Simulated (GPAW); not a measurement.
# Energy-loss spectra of GaAs at finite momentum

What would EELS show for GaAs at finite q?

Method: DFT, PBE, plane-wave PAW (GPAW data sets), scalar-relativistic, RPA, finite momentum transfer, in GPAW 26.7.0.

### Step 1. The structure

The structure is cubic, space group F-43m (No. 216). The conventional cell has a = 5.654 Å, b = 5.654 Å, c = 5.654 Å, α = 90.00°, β = 90.00°, γ = 90.00°. As has 4 Ga at 2.45 Å nearest. Nearest to Ga lie 4 As at 2.45 Å. Farther neighbours are not listed.

### Step 2. Ground state

The self-consistent density comes first; it also tells whether there is a gap, which decides the occupations and the need for a Drude term.

This step: DFT, PBE, plane-wave PAW (GPAW data sets), scalar-relativistic, ground state (GPAW 26.7.0).

gs.py

```python
from ase import Atoms
from ase.dft.bandgap import bandgap
from gpaw import GPAW, PW, FermiDirac

atoms = Atoms(['As', 'Ga'],
              cell=[[0.000000000000, 2.826850000000, 2.826850000000],
                    [2.826850000000, 0.000000000000, 2.826850000000],
                    [2.826850000000, 2.826850000000, 0.000000000000]],
              scaled_positions=[[0.750000000000, 0.750000000000, 0.750000000000],
                                [0.000000000000, 0.000000000000, 0.000000000000]],
              pbc=[True, True, True])
atoms.calc = GPAW(mode=PW(500), xc='PBE', kpts={'size': (7, 7, 7), 'gamma': True},
                  occupations=FermiDirac(0.05), maxiter=150, txt='gs.txt')
print('energy (eV)', atoms.get_potential_energy())
print('Fermi level (eV)', atoms.calc.get_fermi_level())
print('valence electrons', atoms.calc.get_number_of_electrons())
print('gap (eV)', bandgap(atoms.calc, output=None)[0])
print('direct gap (eV)', bandgap(atoms.calc, direct=True, output=None)[0])
atoms.calc.write('gs.gpw')
```

The run is started by

```console
> OMP_NUM_THREADS=1 python gs.py
```

Numbers of over 12 decimals in the logs are rounded to 6 here.

The program printed:

```text
__  _  _
 | _ |_)|_||  |
 |__||  | ||/\| - 26.7.0

Versions:
  Python: 3.12.14
  ASE:    3.29.0
  Numpy:  2.5.5
  Scipy:  1.18.1
  Libxc:  7.0.0

Input parameters:
  mode=PW(ecut=500.0),
  kpts=MonkhorstPack(size=(7, 7, 7), gamma=True),
  maxiter=150,
  occupations=Occupations(name='fermi-dirac', width=0.05, fixmagmom=False),
  xc=XC(name='PBE')

Diagonalizing LCAO Hamiltonian
Converting LCAO to pw mode

[...]
|          1 |         4.924 |     1.997 |
|          2 |         4.924 |     1.997 |
[...]
|          6 |         8.695 |     0.000 |
|          7 |         8.695 |     0.000 |

Gap: 0.586 eV
Transition (v -> c):
  (s=0, k=0, n=3, [0.00, 0.00, 0.00]) -> (s=0, k=0, n=4, [0.00, 0.00, 0.00])
No difference between direct/indirect transitions

--- standard output ---
energy (eV) -8.223014
Fermi level (eV) 5.244616
valence electrons 8.0
gap (eV) 0.585943
direct gap (eV) 0.585943
[key lines of the parts left out:]
Converged in 8 steps
Free energy:      -8.223024
dipole moment: (-10.954578, -10.954578, -10.954578)  # |e|*Ang
```

Wall time 3.9 s (1 thread of Arm Neoverse V2, shared host); peak memory 0.13 GiB.

Read-outs, printed or worked out from the files:

```
energy                 : -8.223 eV
Fermi energy           : 5.245 eV
gap on the k-mesh      : 0.5859 eV
direct gap on the mesh : 0.5859 eV
electrons              : 8
```

There is a gap, 0.59 eV on this mesh (points off the mesh can give less).

### Step 3. Bands for the response

At the fixed density, many empty bands are solved on the mesh of the response, since the spectrum sums over them.

This step: DFT, PBE, plane-wave PAW (GPAW data sets), scalar-relativistic, bands at fixed density (GPAW 26.7.0).

nscf.py

```python
from ase.dft.bandgap import bandgap
from gpaw import GPAW, FermiDirac

calc = GPAW('gs.gpw').fixed_density(kpts={'size': (11, 11, 11), 'gamma': True}, nbands=34, convergence={'bands': 28},
                                    occupations=FermiDirac(0.001), txt='nscf.txt')
print('gap (eV)', bandgap(calc, output=None)[0])
print('direct gap (eV)', bandgap(calc, direct=True, output=None)[0])
print('top band over the Fermi level (eV)', min(calc.get_eigenvalues(kpt=k)[27] for k in range(len(calc.get_ibz_k_points()))) - calc.get_fermi_level())
calc.write('full.gpw', mode='all')
```

The run is started by

```console
> OMP_NUM_THREADS=1 python nscf.py
```

The program printed:

```text
Diagonalizing LCAO Hamiltonian
Converting LCAO to pw mode
convergence criteria:
- Maximum integral of absolute [eigenst]ate change: 4e-08 eV^2 / valence electron
maximum number of iterations: 150

SCF iterations
|iter     |      energy | eigst |  dens |
|iter:   1||             | +3.56 |       |
|iter:   2||             | +1.83 |       |
|iter:   3||             | -0.24 |       |
[...]
|iter:   7||             | -6.02 |       |
|iter:   8||             | -6.96 |       |
|iter:   9||             | -7.54c|       |
SCF steps: 9
  __  _  _
 | _ |_)|_||  |
 |__||  | ||/\| - 26.7.0

Versions:
  Python: 3.12.14
  ASE:    3.29.0
  Numpy:  2.5.5
  Scipy:  1.18.1
  Libxc:  7.0.0

Input parameters:
  mode=PW(ecut=500.0),
  convergence={'bands': 28},
  gpts=array([21, 21, 21]),
  kpts=MonkhorstPack(size=(11, 11, 11), gamma=True),
  maxiter=150,
  nbands=34,
  occupations=Occupations(name='fermi-dirac', width=0.001, fixmagmom=False),
  parallel={},
  xc=XC(name='PBE')

--- standard output ---
gap (eV) 0.585943
direct gap (eV) 0.585943
top band over the Fermi level (eV) 28.398305
```

Elapsed: 33 s, on 1 thread; peak memory 0.18 GiB.

### Step 4. Loss at finite momentum

At finite momentum transfer the loss function −Im 1/ε shows plasmons and single-particle transitions.

This step: DFT, PBE, plane-wave PAW (GPAW data sets), scalar-relativistic, RPA, finite momentum transfer (GPAW 26.7.0).

eels.py

```python
import numpy as np
from gpaw.response.df import DielectricFunction

df = DielectricFunction('full.gpw', frequencies={'type': 'nonlinear', 'domega0': 0.03, 'omega2': 8},
                        ecut=60,
                        eta=0.15,
                        nbands=28,
                        txt='df.txt')
for i, q_c in enumerate([[0.0909090909, 0.0000000000, 0.0000000000], [0.2727272727, 0.0000000000, 0.0000000000], [0.5454545455, 0.0000000000, 0.0000000000]]):
    df.get_eels_spectrum(xc='RPA', q_c=np.array(q_c), filename=f'eels_{i}.csv')
```

The run is started by

```console
> OMP_NUM_THREADS=1 python eels.py
```

The program printed:

```text
Using integrator: PointIntegrator
NonLinearFrequencyDescriptor(from 0.000 to 46.201 eV, 455 points)
Nonperiodic BCs:  [False False False]
Using integrator: PointIntegrator
NonLinearFrequencyDescriptor(from 0.000 to 46.201 eV, 455 points)
Nonperiodic BCs:  [False False False]

Calculating chi0 body with:
    Ground state adapter containing:
    Number of spins: 1
    Number of kpoints: 1331
    Number of irreducible kpoints: 56
    Number of completely occupied states: 4
    Number of partially occupied states: 4

    Linear response parametrization:
    q_c: [0.0909090909, 0.0, 0.0]
    Number of frequency points: 455
    Planewave cutoff: 60.0
    Number of bands: 28
    Number of planewaves: 58
    Broadening (eta): 0.15

Integrating chi0 body.

Symmetries of q_c:
    Direct symmetries (Uq -> q): 6
    Indirect symmetries (TUq -> q): 0
In total 6 allowed symmetries.

286 groups of equivalent kpoints. 78.512397% reduction.

Integral kind: spectral function
```

It took 22 s on 1 thread; peak memory 0.27 GiB.

Numbers from this step:

* centre of weight of the strongest loss peak in the window: 16.79 eV

The momentum lies along (-0.58, 0.58, 0.58); shown as far as the bands summed reach, 28 eV; sum at mesh points, not converged in k. Loss function −Im 1/ε(q,E) against energy loss; read off at these points:

```
energy loss (eV)  q = 0.17 Å⁻¹  q = 0.52 Å⁻¹  q = 1.05 Å⁻¹
             0.0             0             0             0
             1.0       0.00240       0.00141       0.00112
             2.0        0.0147       0.00355       0.00300
             3.0        0.0457        0.0149       0.00948
             4.0        0.0515        0.0444        0.0235
             5.0        0.0700        0.0607        0.0545
             6.0         0.116        0.0972        0.0816
             7.0         0.124         0.120        0.0861
             8.0         0.179         0.156         0.129
             9.0         0.283         0.204         0.177
            10.0         0.305         0.317         0.193
            11.0         0.459         0.348         0.221
            12.0         0.547         0.504         0.310
            13.0         0.859         0.649         0.383
            14.0          1.50         0.962         0.445
            15.0          2.29          1.34         0.566
            16.0          2.74          2.18         0.703
            16.3          3.36          2.19         0.830
            17.0          3.14          2.47         0.878
            17.8          2.75          3.15          1.06
            18.0          2.59          3.01          1.09
            19.0          1.93          2.16          1.25
            20.0          1.19          1.58          1.25
            21.0         0.788          1.14          1.68
            22.0         0.525         0.826          1.92
            22.4         0.441         0.685          2.10
            23.0         0.397         0.655          1.85
            24.0         0.332         0.467          1.23
            25.0         0.295         0.374         0.832
            26.0         0.296         0.327         0.643
            27.0         0.244         0.204         0.374
            28.0         0.223         0.176         0.277
```

The loss function −Im 1/ε(q,E) (q = 0.17 Å⁻¹) has its highest peak at 16.3 eV.

### Step 5. What came out

```json
{"centre of weight of the strongest loss peak in the window (loss at finite momentum, q = 0.17 per Å)": "16.8 eV"}
```

What this shows: At q = 0.17 Å⁻¹ the loss function has distinct maxima near 16.3 eV. Heights and fine structure depend on the k-mesh and the broadening typed. The window ends at 28 eV, and stronger loss can lie above it. Excitons are missing, and the PBE gap shifts the onset of loss. Besides steps told in other documents, this task had 1 run with a known fault of program or setting; those not told in a step above aren't shown.

[Machine, clock and banner lines and Python warnings are left out of the logs.]

[Logs are printed without paths, hosts, clocks, repeated set-up lines and the standing remarks that a program may print on its own settings, such as how far it seeks lower states.]

[Hosts, paths, dates, database ids (printed as entryN), source tags and the programs' standing remarks are cut or masked in the printed files.]
